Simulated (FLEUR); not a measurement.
# EuAl2Si2: cost and accuracy of the basis cutoff, part 2 of 2

Wanted: the cheapest choice of the basis cutoff that holds the magnetic results of EuAl2Si2.

FLEUR MaX-R8.1; PBE with U = 6.7 eV, J = 0.7 eV on Eu f; all-electron FLAPW, Dirac cores, scalar-relativistic bands.

So far, largest spin moment in the muffin-tin sphere (μB): step 2 (rung 1 (Kmax 2.16 1/bohr), start ferro +) 6.79; step 3 (kmax 2.7 1/bohr, gmax 8.1 1/bohr) 6.93; step 4 (kmax 3.24 1/bohr, gmax 9.7 1/bohr) 6.94; step 5 (kmax 3.78 1/bohr, gmax 11.3 1/bohr) 6.94.

### 6. Rung 5 (Kmax 4.32 1/bohr), start ferro +

inp.xml reads:

```
<?xml version="1.0" encoding="UTF-8" standalone="no"?>
<fleurInput fleurInputVersion="0.39">
   <comment>
      EuAl2Si2
   </comment>
   <calculationSetup>
      <cutoffs Kmax="4.32" Gmax="13.0" GmaxXC="13.0" numbands="0"/>
      <scfLoop itmax="130" minDistance="0.0001" maxIterBroyd="15" imix="Anderson" alpha="0.05" precondParam="0.0" spinf="2.0" sdNocoIR="T"/>
      <coreElectrons ctail="T" frcor="F" kcrel="0" coretail_lmax="0"/>
      <xcFunctional name="pbe" relativisticCorrections="F"/>
      <magnetism jspins="2"/>
      <soc l_soc="F" theta="0.0" phi="0.0" spav="F"/>
      <expertModes spex="0" secvar="F"/>
      <geometryOptimization l_f="F" forcealpha="1.0" forcemix="BFGS" epsdisp="0.00001" epsforce="0.00001"/>
      <ldaU l_linMix="F" mixParam="0.05" spinf="1.0"/>
   </calculationSetup>
   <cell>
      <bzIntegration valenceElectrons="31.0" mode="hist" fermiSmearingEnergy="0.00110248">
         <kPointListSelection listName="default-1"/>
         <xi:include xmlns:xi="http://www.w3.org/2001/XInclude" href="kpts.xml"> </xi:include>
      </bzIntegration>
      <xi:include xmlns:xi="http://www.w3.org/2001/XInclude" href="sym.xml"> </xi:include>
      <bulkLattice scale="1.0">
         <bravaisMatrix>
            <row-1>    7.9009449269337022     0.0000000000000000     0.0000000000000000</row-1>
            <row-2>   -3.9504724634763000     6.8424190206186664     0.0000000000000000</row-2>
            <row-3>    0.0000000000000000     0.0000000000000000    13.7175219384713998</row-3>
         </bravaisMatrix>
      </bulkLattice>
   </cell>
   <atomSpecies>
      <species name="Europium (7.001" element="Eu" atomicNumber="63">
         <mtSphere radius="2.8" gridPoints="925" logIncrement="0.014"/>
         <atomicCutoffs lmax="10" lnonsphr="8"/>
         <electronConfig flipSpins="F">
            <coreConfig>(1s1/2) (2s1/2) (2p1/2) (2p3/2) (3s1/2) (3p1/2) (3p3/2) (4s1/2) (3d3/2) (3d5/2) (4p1/2) (4p3/2) (4d3/2) (4d5/2)</coreConfig>
            <valenceConfig>(5s1/2) (5p1/2) (5p3/2) (6s1/2) (4f5/2) (4f7/2)</valenceConfig>
            <stateOccupation state="(4f5/2)" spinUp="3.0" spinDown="0.0"/>
            <stateOccupation state="(4f7/2)" spinUp="4.0" spinDown="0.0"/>
         </electronConfig>
         <energyParameters s="6" p="6" d="5" f="4"/>
         <ldaU l="3" U="6.7" J="0.7" l_amf="F"/>
         <lo type="SCLO" l="0" n="5" eDeriv="0"/>
         <lo type="SCLO" l="1" n="5" eDeriv="0"/>
      </species>
      <species name="Aluminum (Al)" element="Al" atomicNumber="13">
         <mtSphere radius="2.34" gridPoints="773" logIncrement="0.015"/>
         <atomicCutoffs lmax="8" lnonsphr="6"/>
         <electronConfig flipSpins="F">
            <coreConfig>(1s1/2) (2s1/2) (2p1/2) (2p3/2)</coreConfig>
            <valenceConfig>(3s1/2) (3p1/2) (3p3/2)</valenceConfig>
            <stateOccupation state="(3p1/2)" spinUp="0.166667" spinDown="0.166667"/>
            <stateOccupation state="(3p3/2)" spinUp="0.333333" spinDown="0.333333"/>
         </electronConfig>
         <energyParameters s="3" p="3" d="3" f="4"/>
      </species>
      <species name="Silicon (Si)" element="Si" atomicNumber="14">
         <mtSphere radius="2.34" gridPoints="773" logIncrement="0.015"/>
         <atomicCutoffs lmax="8" lnonsphr="6"/>
         <electronConfig flipSpins="F">
            <coreConfig>(1s1/2) (2s1/2) (2p1/2) (2p3/2)</coreConfig>
            <valenceConfig>(3s1/2) (3p1/2) (3p3/2)</valenceConfig>
            <stateOccupation state="(3p1/2)" spinUp="0.333333" spinDown="0.333333"/>
            <stateOccupation state="(3p3/2)" spinUp="0.666667" spinDown="0.666667"/>
         </electronConfig>
         <energyParameters s="3" p="3" d="3" f="4"/>
      </species>
   </atomSpecies>
   <atomGroups>
      <atomGroup species="Europium (7.001">
         <relPos label="                   1">.0000000000 .0000000000 .0000000000</relPos>
         <force calculate="T" relaxXYZ="TTT"/>
      </atomGroup>
      <atomGroup species="Aluminum (Al)">
         <relPos label="                   2">1.000/3.000 -1.000/3.000 -.3702000000</relPos>
         <relPos label="                   3">-1.000/3.000 1.000/3.000 .3702000000</relPos>
         <force calculate="T" relaxXYZ="TTT"/>
      </atomGroup>
      <atomGroup species="Silicon (Si)">
         <relPos label="                   4">1.000/3.000 -1.000/3.000 .2617000000</relPos>
         <relPos label="                   5">-1.000/3.000 1.000/3.000 -.2617000000</relPos>
         <force calculate="T" relaxXYZ="TTT"/>
      </atomGroup>
   </atomGroups>
   <output dos="F" band="F" slice="F">
      <bandDOS minEnergy="-.5*Htr" maxEnergy="0.5*Htr" sigma="0.015" storeEVData="T"/>
      <plotting iplot="0" polar="F">
         <plot TwoD="T" vec1="  1.0  0.0  0.0" vec2="  0.0  1.0  0.0" vec3="  0.0  0.0  1.0" zero="  0.0  0.0  0.0" file="plot"/>
      </plotting>
      <moessbauerParams electricFieldGradient="F" isomerShift="F" coreHyperfine="F" valenceHyperfine="F"/>
   </output>
</fleurInput>
```

crystal.txt reads:

```
EuAl2Si2
&input film=F cartesian=F /
4.18099999999  0.00000000000  0.00000000000
-2.09050000000  3.62085221321  0.00000000000
0.00000000000  0.00000000000  7.25900000000
1.8897261246
1.0 1.0 1.0

5
63 0.00000000000  0.00000000000  0.00000000000 : 7.001
13 0.33333333333  0.66666666667  0.62980000000
13 0.66666666667  0.33333333333  0.37020000000
14 0.33333333333  0.66666666667  0.26170000000
14 0.66666666667  0.33333333333  0.73830000000

&kpt div1=8 div2=8 div3=4 gamma=T /
```

Started as:

```console
> OMP_NUM_THREADS=1 inpgen -f crystal.txt > inpgen.log  # inp.xml is then edited as shown
> OMP_NUM_THREADS=1 mpirun -n 4 fleur_MPI > fleur.log
```

What it wrote:

```text
[banner, memory and clock lines left out]
Welcome to FLEUR        (www.flapw.de)
      MaX-Release 8.1          (www.max-centre.eu)

 ========== k-point set info ==========
 Selected k-point list: default-1
 k-point list type: mesh
 0 x 0 x 0
 Number of k points: 36

 [... set-up left out ...]
 Iteration:     1   Distance:       6.75028764 me/bohr^3
 Iteration:     2   Distance:       5.85014399 me/bohr^3
 Iteration:     3   Distance:       4.28616363 me/bohr^3
 Iteration:     4   Distance:       2.87629148 me/bohr^3
 Iteration:     5   Distance:       1.51116596 me/bohr^3
[...]
[... left out ...]
            <freeEnergy value="-11918.2483028421"/>
            <extrapolationTo0K value="-11918.2482353812"/>
         </totalEnergy>
         [... left out ...]
         <ldaUDensityMatrixConvergence>
            <distance spin="1" distance="0.000001"/>
            <distance spin="2" distance="0.000000"/>
         </ldaUDensityMatrixConvergence>
         <densityConvergence units="me/bohr^3">
            <chargeDensity spin="1" distance="0.0000677490"/>
            <chargeDensity spin="2" distance="0.0000433060"/>
            <overallChargeDensity distance="0.0000738488"/>
            <spinDensity distance="0.0000864698"/>
         </densityConvergence>
      </iteration>
```

Run time: 2.7 min. Hardware: 4 MPI ranks of Arm Neoverse V2, shared host; peak memory 0.48 GiB; 11 min of CPU time.

Read from the output:

```
free energy                                                       : -324312.0579 eV
program's band gap on this mesh (in a metal only a level spacing) : 0.003813 eV
magnetization                                                     : 7.025 μB
final state                                                       : ferromagnetic
largest moment                                                    : 6.938 μB
```

The largest moment is that of rung 4, at 2.5 times its CPU time.

### 7. An attempt with other settings

A slip in the input shows what the program catches and what it lets pass.

inp.xml reads:

```
<?xml version="1.0" encoding="UTF-8" standalone="no"?>
<fleurInput fleurInputVersion="0.39">
   <comment>
      EuAl2Si2
   </comment>
   <calculationSetup>
      <cutoffs Kmax="3.6" Gmax="10.8" GmaxXC="10.8" numbands="0"/>
      <scfLoop itmax="2" minDistance="0.0001" maxIterBroyd="15" imix="Anderson" alpha="0.05" precondParam="0.0" spinf="2.0" sdNocoIR="T"/>
      <coreElectrons ctail="T" frcor="F" kcrel="0" coretail_lmax="0"/>
      <xcFunctional name="pbe" relativisticCorrections="F"/>
      <magnetism jspins="2"/>
      <soc l_soc="F" theta="0.0" phi="0.0" spav="F"/>
      <expertModes spex="0" secvar="F"/>
      <geometryOptimization l_f="F" forcealpha="1.0" forcemix="BFGS" epsdisp="0.00001" epsforce="0.00001"/>
      <ldaU l_linMix="F" mixParam="0.05" spinf="1.0"/>
   </calculationSetup>
   <cell>
      <bzIntegration valenceElectrons="31.0" mode="hist" fermiSmearingEnergy="0.00110248">
         <kPointListSelection listName="default-1"/>
         <xi:include xmlns:xi="http://www.w3.org/2001/XInclude" href="kpts.xml"> </xi:include>
      </bzIntegration>
      <xi:include xmlns:xi="http://www.w3.org/2001/XInclude" href="sym.xml"> </xi:include>
      <bulkLattice scale="1.0">
         <bravaisMatrix>
            <row-1>    7.9009449269337022     0.0000000000000000     0.0000000000000000</row-1>
            <row-2>   -3.9504724634763000     6.8424190206186664     0.0000000000000000</row-2>
            <row-3>    0.0000000000000000     0.0000000000000000    13.7175219384713998</row-3>
         </bravaisMatrix>
      </bulkLattice>
   </cell>
   <atomSpecies>
      <species name="Europium (7.001" element="Eu" atomicNumber="63">
         <mtSphere radius="2.8" gridPoints="925" logIncrement="0.014"/>
         <atomicCutoffs lmax="10" lnonsphr="8"/>
         <electronConfig flipSpins="F">
            <coreConfig>(1s1/2) (2s1/2) (2p1/2) (2p3/2) (3s1/2) (3p1/2) (3p3/2) (4s1/2) (3d3/2) (3d5/2) (4p1/2) (4p3/2) (4d3/2) (4d5/2)</coreConfig>
            <valenceConfig>(5s1/2) (5p1/2) (5p3/2) (6s1/2) (4f5/2) (4f7/2)</valenceConfig>
            <stateOccupation state="(4f5/2)" spinUp="3.0" spinDown="0.0"/>
            <stateOccupation state="(4f7/2)" spinUp="4.0" spinDown="0.0"/>
         </electronConfig>
         <energyParameters s="6" p="6" d="5" f="4"/>
         <ldaU l="3" U="6.7" J="0.7" l_amf="F"/>
         <lo type="SCLO" l="0" n="5" eDeriv="0"/>
         <lo type="SCLO" l="1" n="5" eDeriv="0"/>
      </species>
      <species name="Aluminum (Al)" element="Al" atomicNumber="13">
         <mtSphere radius="2.34" gridPoints="773" logIncrement="0.015"/>
         <atomicCutoffs lmax="8" lnonsphr="6"/>
         <electronConfig flipSpins="F">
            <coreConfig>(1s1/2) (2s1/2) (2p1/2) (2p3/2)</coreConfig>
            <valenceConfig>(3s1/2) (3p1/2) (3p3/2)</valenceConfig>
            <stateOccupation state="(3p1/2)" spinUp="0.166667" spinDown="0.166667"/>
            <stateOccupation state="(3p3/2)" spinUp="0.333333" spinDown="0.333333"/>
         </electronConfig>
         <energyParameters s="3" p="3" d="3" f="4"/>
      </species>
      <species name="Silicon (Si)" element="Si" atomicNumber="14">
         <mtSphere radius="2.34" gridPoints="773" logIncrement="0.015"/>
         <atomicCutoffs lmax="8" lnonsphr="6"/>
         <electronConfig flipSpins="F">
            <coreConfig>(1s1/2) (2s1/2) (2p1/2) (2p3/2)</coreConfig>
            <valenceConfig>(3s1/2) (3p1/2) (3p3/2)</valenceConfig>
            <stateOccupation state="(3p1/2)" spinUp="0.333333" spinDown="0.333333"/>
            <stateOccupation state="(3p3/2)" spinUp="0.666667" spinDown="0.666667"/>
         </electronConfig>
         <energyParameters s="3" p="3" d="3" f="4"/>
      </species>
   </atomSpecies>
   <atomGroups>
      <atomGroup species="Europium (7.001">
         <relPos label="                   1">.0000000000 .0000000000 .0000000000</relPos>
         <force calculate="T" relaxXYZ="TTT"/>
      </atomGroup>
      <atomGroup species="Aluminum (Al)">
         <relPos label="                   2">1.000/3.000 -1.000/3.000 -.3702000000</relPos>
         <relPos label="                   3">-1.000/3.000 1.000/3.000 .3702000000</relPos>
         <force calculate="T" relaxXYZ="TTT"/>
      </atomGroup>
      <atomGroup species="Silicon (Si)">
         <relPos label="                   4">1.000/3.000 -1.000/3.000 .2617000000</relPos>
         <relPos label="                   5">-1.000/3.000 1.000/3.000 -.2617000000</relPos>
         <force calculate="T" relaxXYZ="TTT"/>
      </atomGroup>
   </atomGroups>
   <output dos="F" band="F" slice="F">
      <bandDOS minEnergy="-.5*Htr" maxEnergy="0.5*Htr" sigma="0.015" storeEVData="T"/>
      <plotting iplot="0" polar="F">
         <plot TwoD="T" vec1="  1.0  0.0  0.0" vec2="  0.0  1.0  0.0" vec3="  0.0  0.0  1.0" zero="  0.0  0.0  0.0" file="plot"/>
      </plotting>
      <moessbauerParams electricFieldGradient="F" isomerShift="F" coreHyperfine="F" valenceHyperfine="F"/>
   </output>
</fleurInput>
```

crystal.txt reads:

```
EuAl2Si2
&input film=F cartesian=F /
4.18099999999  0.00000000000  0.00000000000
-2.09050000000  3.62085221321  0.00000000000
0.00000000000  0.00000000000  7.25900000000
1.8897261246
1.0 1.0 1.0

5
63 0.00000000000  0.00000000000  0.00000000000 : 7.001
13 0.33333333333  0.66666666667  0.62980000000
13 0.66666666667  0.33333333333  0.37020000000
14 0.33333333333  0.66666666667  0.26170000000
14 0.66666666667  0.33333333333  0.73830000000

&kpt div1=8 div2=8 div3=4 gamma=T /
```

What it wrote:

```text
[banner, memory and clock lines left out]
Welcome to FLEUR        (www.flapw.de)
      MaX-Release 8.1          (www.max-centre.eu)

 ========== k-point set info ==========
 Selected k-point list: default-1
 k-point list type: mesh
 0 x 0 x 0
 Number of k points: 36

 [... set-up left out ...]
 Iteration:     1   Distance:       6.81303494 me/bohr^3
 Iteration:     2   Distance:       5.87861299 me/bohr^3

 ********************************************************************
 Run finished successfully
 Stop message:
   all done
 ********************************************************************

--- out.xml (last complete iteration) ---
<iteration numberForCurrentRun="    2" overallNumber="    2">
         [... left out ...]
         <bandgap value="0.0330715712" units="eV"/>
         <sumValenceSingleParticleEnergies value="-2.4293975302" units="Htr"/>
         <FermiEnergy value="0.2191037649" units="Htr"/>
         [... left out ...]
         <magneticMomentsInMTSpheres units="muBohr">
            <globalMagMoment atomType="1" vec="0.00000   0.00000   6.87248"/>
            <globalMagMoment atomType="2" vec="0.00000   0.00000  -0.00383"/>
            <globalMagMoment atomType="3" vec="0.00000   0.00000  -0.01413"/>
         </magneticMomentsInMTSpheres>
         [... left out ...]
         <totalEnergy value="   -11918.2629134060" units="Htr">
            <sumOfEigenvalues value="    -7251.4378199271">
               <coreElectrons value="-7249.0084223969"/>
               <valenceElectrons value="-2.4293975302"/>
            </sumOfEigenvalues>
         [... left out ...]
            <freeEnergy value="-11918.2630120391"/>
            <extrapolationTo0K value="-11918.2629627226"/>
         </totalEnergy>
         [... left out ...]
         <ldaUDensityMatrixConvergence>
            <distance spin="1" distance="0.214074"/>
            <distance spin="2" distance="0.020078"/>
         </ldaUDensityMatrixConvergence>
         <densityConvergence units="me/bohr^3">
            <chargeDensity spin="1" distance="3.2046805892"/>
            <chargeDensity spin="2" distance="2.8575263936"/>
            <overallChargeDensity distance="5.8786129918"/>
            <spinDensity distance="1.5207823087"/>
         </densityConvergence>
      </iteration>
```

Run time: 6.1 s. Hardware: 4 MPI ranks; peak memory 0.31 GiB.

The run stopped without converging, so none of its numbers is a property of the system.

The fault in the input: too few SCF iterations.

The limit on cycles came before convergence; raising itmax mends this.

### 8. The rungs together

Ladder, by row:

```csv
rung,Kmax (1/bohr),state from the first start,"moment, first (μB)","CPU time (s), all starts"
1,2.16,ferromagnetic,6.786,49.31
2,2.7,ferromagnetic,6.933,72.87
3,3.24,ferromagnetic,6.94,127.8
4,3.78,ferromagnetic,6.938,260.9
5,4.32,ferromagnetic,6.938,642
```

### 9. Outcome

```
range of the moment in the table, first start             : 6.79 to 6.94 μB
range of CPU time                                         : 49 s to 11 min
first rung from which all stay within 0.03 μB of the last : 2
```

In words: From rung 2 on the result stays within 0.0044 μB of the last rung, inside the margin of 0.03 μB set for it, at 11 % of the last rung's cost. Only the parallel order fits this cell, so the ladder says nothing of other orders. The f shell is half filled, so the spin-only picture is fair.

[Logs and program files are shortened in this print: banners, set-up blocks, solver, clock and traceback lines can be left out without a mark of their own.]

[Logs are printed without paths, hosts, clocks, repeated set-up lines and the standing remarks that a program may print on its own settings, such as how far it seeks lower states.]

[Hosts, paths, dates, database ids (printed as entryN), source tags and the programs' standing remarks are cut or masked in the printed files.]

[Where a cell is said to come from a database of computed structures, the database is the Materials Project.]
